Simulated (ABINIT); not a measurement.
**InS (Pnnm): changed settings of a GW run in ABINIT**

A base run on InS (Pnnm), then changed inputs.

Main program and level: ABINIT 10.8.3; LDA and many-body steps on it, plane waves.

The database entry behind the starting cell differs from later determinations by our own check (old, unrefined inner coordinates), so it need not match the best structure at ambient conditions.

## (1) Set-up

It takes space group Pnnm (No. 58, orthorhombic). Conventional cell: a = 4.443 Å, b = 10.642 Å, c = 3.940 Å, α = 90.00°, β = 90.00°, γ = 90.00°. In has 3 S at 2.56 to 2.58 Å and 1 In at 2.80 Å nearest. S has 3 In at 2.56 to 2.58 Å nearest. Farther neighbours and most contacts between anions are not listed.

The cell and positions come from the Crystallography Open Database and are kept as given unless a step says otherwise.

## (2) Screening, 2×1×4 mesh, 153 bands, screening to 108.8 eV

This step: ABINIT 10.8.3; RPA screening on LDA, plane waves, norm-conserving pseudopotentials.

The RPA dielectric matrix is built and inverted for each q.

run.abi reads:

```
acell 3*1.0 Angstrom
rprim 
  4.443000000000 0.000000000000 0.000000000000
  0.000000000000 10.642000000000 0.000000000000
  0.000000000000 0.000000000000 3.940000000000
ntypat 2
znucl 49 16
natom 8
typat 1 1 1 1 2 2 2 2
xred 
  0.125000000000 0.121000000000 0.000000000000
  0.875000000000 0.879000000000 0.000000000000
  0.625000000000 0.379000000000 0.500000000000
  0.375000000000 0.621000000000 0.500000000000
  0.995000000000 0.355000000000 0.000000000000
  0.005000000000 0.645000000000 0.000000000000
  0.495000000000 0.145000000000 0.500000000000
  0.505000000000 0.855000000000 0.500000000000
pp_dirpath "pseudos"
pseudos "In.upf, S.upf"
ecut 31
ngkpt 2 1 4
nshiftk 1
shiftk 0 0 0
kptopt 1
chksymbreak 0
istwfk *1
occopt 1
irdwfk 1
optdriver 3
nband 153
ecuteps 4
inclvkb 2
awtr 1
symchi 1
indata_prefix "in"
outdata_prefix "out"
tmpdata_prefix "tmp"
```

Launch:

```console
$ OMP_NUM_THREADS=1 mpirun -n 16 abinit run.abi > log
```

Output:

```text
.Version 10.8.3 of ABINIT. v10.8.2 released Aug 2026.

 Symmetries : space group Pn n m (# 58); Bravais oP (primitive ortho.)
[... echo of the input left out ...]
== DATASET  1 ==================================================================
-   mpi_nproc: 16, omp_nthreads: 1 (-1 if OMP is not activated)

--- !DatasetInfo
iteration_state: {dtset: 1, }
dimensions: {natom: 8, nkpt: 6, mband: 153, nsppol: 1, nspinor: 1, nspden: 1, mpw: 10398, }
cutoff_energies: {ecut:  31.0, pawecutdg:  -1.0, }
electrons: {nelect:   7.60000000E+01, charge:   0.00000000E+00, occopt:   1.00000000E+00, tsmear:   1.00000000E-02, }

 SCREENING: Calculation of the susceptibility and dielectric matrices

 Based on a program developped by R.W. Godby, V. Olevano, G. Onida, and L. Reining.
 Incorporated in ABINIT by V. Olevano, G.-M. Rignanese, and M. Torrent.
.Using double precision arithmetic ; gwpc =  8

[... cell and pseudopotentials left out ...]
--------------------------------------------------------------------------------

 ==== K-mesh for the wavefunctions ====
 Number of points in the irreducible wedge :     6
[... list of points left out ...]
 Together with  8 symmetry operations and time-reversal symmetry
 yields     8 points in the full Brillouin Zone.

 ==== Q-mesh for the screening function ====
 Number of points in the irreducible wedge :     6
[... list of points left out ...]
 Together with  8 symmetry operations and time-reversal symmetry
 yields     8 points in the full Brillouin Zone.

 setmesh: FFT mesh size selected  =    40x   80x   32
          total number of points  =       102400

 vcoul_init : cutoff-mode = AUXILIARY_FUNCTION
 q-points for optical limit:   1
     1)      0.000010    0.000020    0.000030

- screening: taking advantage of time-reversal symmetry
- Maximum band index for partially occupied states nbvw = 38
- Remaining bands to be divided among processors   nbcw = 115
- Number of bands treated by each node ~7

 Number of electrons calculated from density =   76.0000; Expected =   76.0000
 average of density, n =  0.060453
 r_s =    1.5806
 omega_plasma =   23.7174 [eV]

 calculating chi0 at frequencies [eV] :
  1    0.000000E+00    0.000000E+00
  2    0.000000E+00    2.371735E+01

--------------------------------------------------------------------------------
  q-point number  1        q = ( 0.000000, 0.000000, 0.000000) [r.l.u.]
--------------------------------------------------------------------------------
[... chi0 elements left out ...]
 For q-point:  0.000010 0.000020 0.000030
  dielectric constant =   8.6503
  dielectric constant without local fields =   9.7624

  Average fulfillment of the sum rule on Im[epsilon] for q-point    1 :     56.91  [%]
[... wings left out ...]
  q-point number  2        q = ( 0.500000, 0.000000, 0.000000) [r.l.u.]
--------------------------------------------------------------------------------
[... chi0 elements left out ...]
  Average fulfillment of the sum rule on Im[epsilon] for q-point    2 :     57.20  [%]

 [... 4 further q-points ...]
```

It took 1.8 min on 16 MPI ranks of Arm Neoverse N1, shared host; peak memory 10 GiB.

This step gave:

```
ε∞ with local fields, on this mesh, along the program's q direction : 8.650
the same without local fields                                       : 9.762
plasma frequency                                                    : 23.72 eV
plane waves in the screening matrix                                 : 487
```

Local fields lower ε∞ by 11 %. On a Γ-centred mesh this coarse the value itself is usually too large, while a short band sum pulls it down.

## (3) Base

The self-energy is evaluated for the states that the input lists, and the levels follow from it, in one-shot runs by the linearised quasiparticle equation.

This step: G0W0 on LDA, plane waves, norm-conserving pseudopotentials.

run.abi: that of step 2 with these lines changed.

```diff
@@ -29,8 +29,17 @@
 irdwfk 1
-optdriver 3
+optdriver 4
 nband 153
+gwcalctyp 0
+ecutsigx 31
+symsigma 1
+nkptgw 2
+kptgw 
+  0.5000000000 0.0000000000 0.0000000000
+  0.0000000000 0.0000000000 0.0000000000
+bdgw 
+  37 40
+  37 40
 ecuteps 4
-inclvkb 2
-awtr 1
-symchi 1
+irdscr 1
+ppmodel 1
 indata_prefix "in"
```

Output:

```text
.Version 10.8.3 of ABINIT. v10.8.2 released Aug 2026.

 Symmetries : space group Pn n m (# 58); Bravais oP (primitive ortho.)
[... echo of the input left out ...]
== DATASET  1 ==================================================================
-   mpi_nproc: 16, omp_nthreads: 1 (-1 if OMP is not activated)

--- !DatasetInfo
iteration_state: {dtset: 1, }
dimensions: {natom: 8, nkpt: 6, mband: 153, nsppol: 1, nspinor: 1, nspden: 1, mpw: 10398, }
cutoff_energies: {ecut:  31.0, pawecutdg:  -1.0, }
electrons: {nelect:   7.60000000E+01, charge:   0.00000000E+00, occopt:   1.00000000E+00, tsmear:   1.00000000E-02, }

 SIGMA: Calculation of the GW corrections

 Based on a program developped by R.W. Godby, V. Olevano, G. Onida, and L. Reining.
 Incorporated in ABINIT by V. Olevano, G.-M. Rignanese, and M. Torrent.
.Using double precision arithmetic ; gwpc =  8

[... cell and pseudopotentials left out ...]
--------------------------------------------------------------------------------

 ==== K-mesh for the wavefunctions ====
 Number of points in the irreducible wedge :     6
[... list of points left out ...]
 Together with  8 symmetry operations and time-reversal symmetry
 yields     8 points in the full Brillouin Zone.

 ==== Q-mesh for screening function ====
 Number of points in the irreducible wedge :     6
[... list of points left out ...]
 Together with  8 symmetry operations and time-reversal symmetry
 yields     8 points in the full Brillouin Zone.

 vcoul_init : cutoff-mode = AUXILIARY_FUNCTION
 q-points for optical limit:   1
     1)      0.000010    0.000020    0.000030
 setmesh: FFT mesh size selected  =    48x  108x   40
          total number of points  =       207360

 Number of electrons calculated from density =   76.0000; Expected =   76.0000
 average of density, n =  0.060453
 r_s =    1.5806
 omega_plasma =   23.7174 [eV]

 === KS Band Gaps ===
  >>>> For spin  1
   Minimum direct gap =   2.0487 [eV], located at k-point      :   0.5000  0.0000  0.0000
   Fundamental gap    =   1.4444 [eV], Top of valence bands at :   0.5000  0.0000  0.0000
                                       Bottom of conduction at :   0.0000  0.0000  0.0000
 SIGMA fundamental parameters:
 PLASMON POLE MODEL  1
 number of plane-waves for SigmaX                10357
 number of plane-waves for SigmaC and W            487
 number of plane-waves for wavefunctions         10357
 number of bands                                   153
 number of independent spin polarizations            1
 number of spinorial components                      1
 number of k-points in IBZ                           6
 number of q-points in IBZ                           6
 number of symmetry operations                       8
 number of k-points in BZ                            8
 number of q-points in BZ                            8
 number of frequencies for dSigma/dE                 9
 frequency step for dSigma/dE [eV]                0.25
 number of omega for Sigma on real axis              0
 max omega for Sigma on real axis  [eV]           0.00
 zcut for avoiding poles [eV]                     0.10

 EPSILON^-1 parameters (SCR file):
 dimension of the eps^-1 matrix on file            487
 dimension of the eps^-1 matrix used               487
 number of plane-waves for wavefunctions         10357
 number of bands                                   153
 number of q-points in IBZ                           6
 number of frequencies                               2
 number of real frequencies                          1
 number of imag frequencies                          1

 matrix elements of self-energy operator (all in [eV])

 Perturbative Calculation

--- !SelfEnergy_ee
iteration_state: {dtset: 1, }
kpoint     : [   0.500,    0.000,    0.000, ]
spin       : 1
KS_gap     :    2.049
QP_gap     :    2.706
Delta_QP_KS:    0.657
data: !SigmaeeData |
     Band     E0 <VxcDFT>   SigX SigC(E0)      Z dSigC/dE  Sig(E)    E-E0       E
       37   4.422 -12.277 -13.797   1.464   0.784  -0.275 -12.321  -0.044   4.378
       38   4.422 -12.277 -13.797   1.464   0.784  -0.275 -12.321  -0.044   4.378
       39   6.470 -11.672  -7.979  -2.923   0.796  -0.256 -11.059   0.613   7.083
       40   6.470 -11.672  -7.979  -2.923   0.796  -0.256 -11.059   0.613   7.083

--- !SelfEnergy_ee
iteration_state: {dtset: 1, }
kpoint     : [   0.000,    0.000,    0.000, ]
spin       : 1
KS_gap     :    2.114
QP_gap     :    2.874
Delta_QP_KS:    0.761
data: !SigmaeeData |
     Band     E0 <VxcDFT>   SigX SigC(E0)      Z dSigC/dE  Sig(E)    E-E0       E
       37   3.527 -13.267 -16.007   2.575   0.764  -0.309 -13.392  -0.126   3.401
       38   3.752 -12.535 -14.634   1.988   0.773  -0.294 -12.621  -0.086   3.666
       39   5.866 -12.525  -8.922  -2.747   0.788  -0.269 -11.850   0.675   6.541
       40   7.016 -13.029  -9.238  -2.929   0.778  -0.285 -12.358   0.670   7.686

== END DATASET(S) ==============================================================
================================================================================

 -outvars: echo values of variables after computation  --------
           etotal      0.0000000000E+00
            nband         153
             nkpt           6
          spgroup          58
 [... the other variables as echoed above ...]

 Calculation completed.
```

Run time: 17 s. Hardware: 16 MPI ranks; peak memory 4.8 GiB.

Numbers from this step:

```yaml
g0w0_gap_on_the_points_computed: 2.163 eV
starting_gap_on_the_mesh: 1.444 eV
k_of_the_valence_top: 0.5, 0, 0
k_of_the_conduction_bottom: 0, 0, 0
z_at_the_valence_top: 0.784
z_at_the_conduction_bottom: 0.788
least_direct_g0w0_gap_on_the_computed_points: 2.705 eV
```

The gap on the mesh goes from 1.44 eV to 2.16 eV, a correction of +0.72 eV.

## (4) Fewer bands in the self-energy

run.abi: that of step 3 with these lines changed.

```diff
@@ -30,3 +30,3 @@
 optdriver 4
-nband 153
+nband 44
 gwcalctyp 0
```

Output:

```text
.Version 10.8.3 of ABINIT. v10.8.2 released Aug 2026.

 Symmetries : space group Pn n m (# 58); Bravais oP (primitive ortho.)
[... echo of the input left out ...]
== DATASET  1 ==================================================================
-   mpi_nproc: 16, omp_nthreads: 1 (-1 if OMP is not activated)

--- !DatasetInfo
iteration_state: {dtset: 1, }
dimensions: {natom: 8, nkpt: 6, mband: 44, nsppol: 1, nspinor: 1, nspden: 1, mpw: 10398, }
cutoff_energies: {ecut:  31.0, pawecutdg:  -1.0, }
electrons: {nelect:   7.60000000E+01, charge:   0.00000000E+00, occopt:   1.00000000E+00, tsmear:   1.00000000E-02, }

 SIGMA: Calculation of the GW corrections

 Based on a program developped by R.W. Godby, V. Olevano, G. Onida, and L. Reining.
 Incorporated in ABINIT by V. Olevano, G.-M. Rignanese, and M. Torrent.
.Using double precision arithmetic ; gwpc =  8

[... cell and pseudopotentials left out ...]
--------------------------------------------------------------------------------

 ==== K-mesh for the wavefunctions ====
 Number of points in the irreducible wedge :     6
[... list of points left out ...]
 Together with  8 symmetry operations and time-reversal symmetry
 yields     8 points in the full Brillouin Zone.

 ==== Q-mesh for screening function ====
 Number of points in the irreducible wedge :     6
[... list of points left out ...]
 Together with  8 symmetry operations and time-reversal symmetry
 yields     8 points in the full Brillouin Zone.

 vcoul_init : cutoff-mode = AUXILIARY_FUNCTION
 q-points for optical limit:   1
     1)      0.000010    0.000020    0.000030
 setmesh: FFT mesh size selected  =    48x  108x   40
          total number of points  =       207360

 Number of electrons calculated from density =   76.0000; Expected =   76.0000
[...]
number of omega for Sigma on real axis              0
 max omega for Sigma on real axis  [eV]           0.00
 zcut for avoiding poles [eV]                     0.10

 EPSILON^-1 parameters (SCR file):
 dimension of the eps^-1 matrix on file            487
 dimension of the eps^-1 matrix used               487
 number of plane-waves for wavefunctions         10357
 number of bands                                   153
 number of q-points in IBZ                           6
 number of frequencies                               2
 number of real frequencies                          1
 number of imag frequencies                          1

 matrix elements of self-energy operator (all in [eV])

 Perturbative Calculation

--- !SelfEnergy_ee
iteration_state: {dtset: 1, }
kpoint     : [   0.500,    0.000,    0.000, ]
spin       : 1
KS_gap     :    2.049
QP_gap     :    3.127
Delta_QP_KS:    1.078
data: !SigmaeeData |
     Band     E0 <VxcDFT>   SigX SigC(E0)      Z dSigC/dE  Sig(E)    E-E0       E
       37   4.422 -12.277 -13.797   3.334   0.820  -0.220 -10.789   1.487   5.909
       38   4.422 -12.277 -13.797   3.334   0.820  -0.220 -10.789   1.487   5.909
       39   6.470 -11.672  -7.979  -0.665   0.847  -0.180  -9.107   2.565   9.036
[...]
--- !SelfEnergy_ee
iteration_state: {dtset: 1, }
kpoint     : [   0.000,    0.000,    0.000, ]
spin       : 1
KS_gap     :    2.114
QP_gap     :    3.227
Delta_QP_KS:    1.113
data: !SigmaeeData |
     Band     E0 <VxcDFT>   SigX SigC(E0)      Z dSigC/dE  Sig(E)    E-E0       E
[...]
39   5.866 -12.525  -8.922  -0.607   0.832  -0.202 -10.032   2.492   8.358
       40   7.016 -13.029  -9.238  -0.740   0.821  -0.218 -10.524   2.505   9.521

== END DATASET(S) ==============================================================
================================================================================

 -outvars: echo values of variables after computation  --------
           etotal      0.0000000000E+00
            nband          44
             nkpt           6
          spgroup          58
 [... the other variables as echoed above ...]

 Calculation completed.
```

Elapsed: 9.6 s, on 16 MPI ranks; peak memory 4.5 GiB.

This step gave:

| Property | Result |
| --- | --- |
| G0W0 gap on the points computed | 2.449 eV |
| starting gap on the mesh | 1.444 eV |
| k of the valence top | 0.5, 0, 0 |
| k of the conduction bottom | 0, 0, 0 |
| Z at the valence top | 0.82 |
| Z at the conduction bottom | 0.832 |
| least direct G0W0 gap on the computed points | 3.127 eV |

## (5) Broadening of the poles

run.abi: that of step 4 with these lines changed.

```diff
@@ -30,3 +30,3 @@
 optdriver 4
-nband 44
+nband 153
 gwcalctyp 0
@@ -44,2 +44,3 @@
 ppmodel 1
+zcut 1.0 eV
 indata_prefix "in"
```

Output:

```text
.Version 10.8.3 of ABINIT. v10.8.2 released Aug 2026.

 Symmetries : space group Pn n m (# 58); Bravais oP (primitive ortho.)
[... echo of the input left out ...]
== DATASET  1 ==================================================================
-   mpi_nproc: 16, omp_nthreads: 1 (-1 if OMP is not activated)

--- !DatasetInfo
iteration_state: {dtset: 1, }
dimensions: {natom: 8, nkpt: 6, mband: 153, nsppol: 1, nspinor: 1, nspden: 1, mpw: 10398, }
cutoff_energies: {ecut:  31.0, pawecutdg:  -1.0, }
[...]
Band     E0 <VxcDFT>   SigX SigC(E0)      Z dSigC/dE  Sig(E)    E-E0       E
[...]
39   5.866 -12.525  -8.922  -2.747   0.788  -0.269 -11.850   0.675   6.541
       40   7.016 -13.029  -9.238  -2.929   0.778  -0.286 -12.358   0.670   7.686

== END DATASET(S) ==============================================================
================================================================================

 -outvars: echo values of variables after computation  --------
           etotal      0.0000000000E+00
            nband         153
             nkpt           6
          spgroup          58
 [... the other variables as echoed above ...]

 Calculation completed.
```

It took 17 s on 16 MPI ranks; peak memory 4.8 GiB; 4.4 min of CPU time.

This step gave:

```
G0W0 gap on the points computed              : 2.163 eV
starting gap on the mesh                     : 1.444 eV
k of the valence top                         : 0.5, 0, 0
k of the conduction bottom                   : 0, 0, 0
least direct G0W0 gap on the computed points : 2.705 eV
```

Against G0W0 in ABINIT (2×1×4 mesh, 153 bands, screening to 108.8 eV, Godby-Needs plasmon pole), the gap moves by +0.000 eV.

## (6) No symmetry in the self-energy

run.abi: that of step 5 with these lines changed.

```diff
@@ -33,3 +33,3 @@
 ecutsigx 31
-symsigma 1
+symsigma 0
 nkptgw 2
@@ -44,3 +44,2 @@
 ppmodel 1
-zcut 1.0 eV
 indata_prefix "in"
```

Output:

```text
.Version 10.8.3 of ABINIT. v10.8.2 released Aug 2026.

 Symmetries : space group Pn n m (# 58); Bravais oP (primitive ortho.)
[... echo of the input left out ...]
== DATASET  1 ==================================================================
-   mpi_nproc: 16, omp_nthreads: 1 (-1 if OMP is not activated)

--- !DatasetInfo
iteration_state: {dtset: 1, }
dimensions: {natom: 8, nkpt: 6, mband: 153, nsppol: 1, nspinor: 1, nspden: 1, mpw: 10398, }
cutoff_energies: {ecut:  31.0, pawecutdg:  -1.0, }
[...]
Band     E0 <VxcDFT>   SigX SigC(E0)      Z dSigC/dE  Sig(E)    E-E0       E
[...]
39   5.866 -12.525  -8.922  -2.747   0.788  -0.269 -11.850   0.675   6.541
       40   7.016 -13.029  -9.238  -2.929   0.778  -0.285 -12.358   0.670   7.686

== END DATASET(S) ==============================================================
================================================================================

 -outvars: echo values of variables after computation  --------
           etotal      0.0000000000E+00
            nband         153
             nkpt           6
          spgroup          58
 [... the other variables as echoed above ...]

 Calculation completed.
```

The job ended after 20 s (16 MPI ranks; peak memory 4.8 GiB; 5.4 min of CPU time).

This step gave:

```
G0W0 gap on the points computed              : 2.163 eV
starting gap on the mesh                     : 1.444 eV
k of the valence top                         : 0.5, 0, 0
k of the conduction bottom                   : 0, 0, 0
least direct G0W0 gap on the computed points : 2.705 eV
```

Against G0W0 in ABINIT (2×1×4 mesh, 153 bands, screening to 108.8 eV, Godby-Needs plasmon pole), the gap moves by +0.000 eV.

[end of part 1 of 2]

[Paths, hosts, dates, memory and timing lines, banners, echoed tables and standing remarks are left out of the program output.]

[Logs are printed without paths, hosts, clocks, repeated set-up lines and the standing remarks that a program may print on its own settings, such as how far it seeks lower states.]

[Runs of the session that timed out or met a known fault of the program may be left out.]

[Hosts, paths, dates, database ids (printed as entryN), source tags and the programs' standing remarks are cut or masked in the printed files.]

[G0W0 gaps are taken among the corrected bands and points alone; a level outside them can change the order at an edge.]

[Where the unnamed code stands beside ABINIT at settings called matched, ABINIT's density can come from a denser mesh and the files from another edition; pairs whose starting gaps differed by over 0.03 eV were left out, so agreement reads better than it is.]
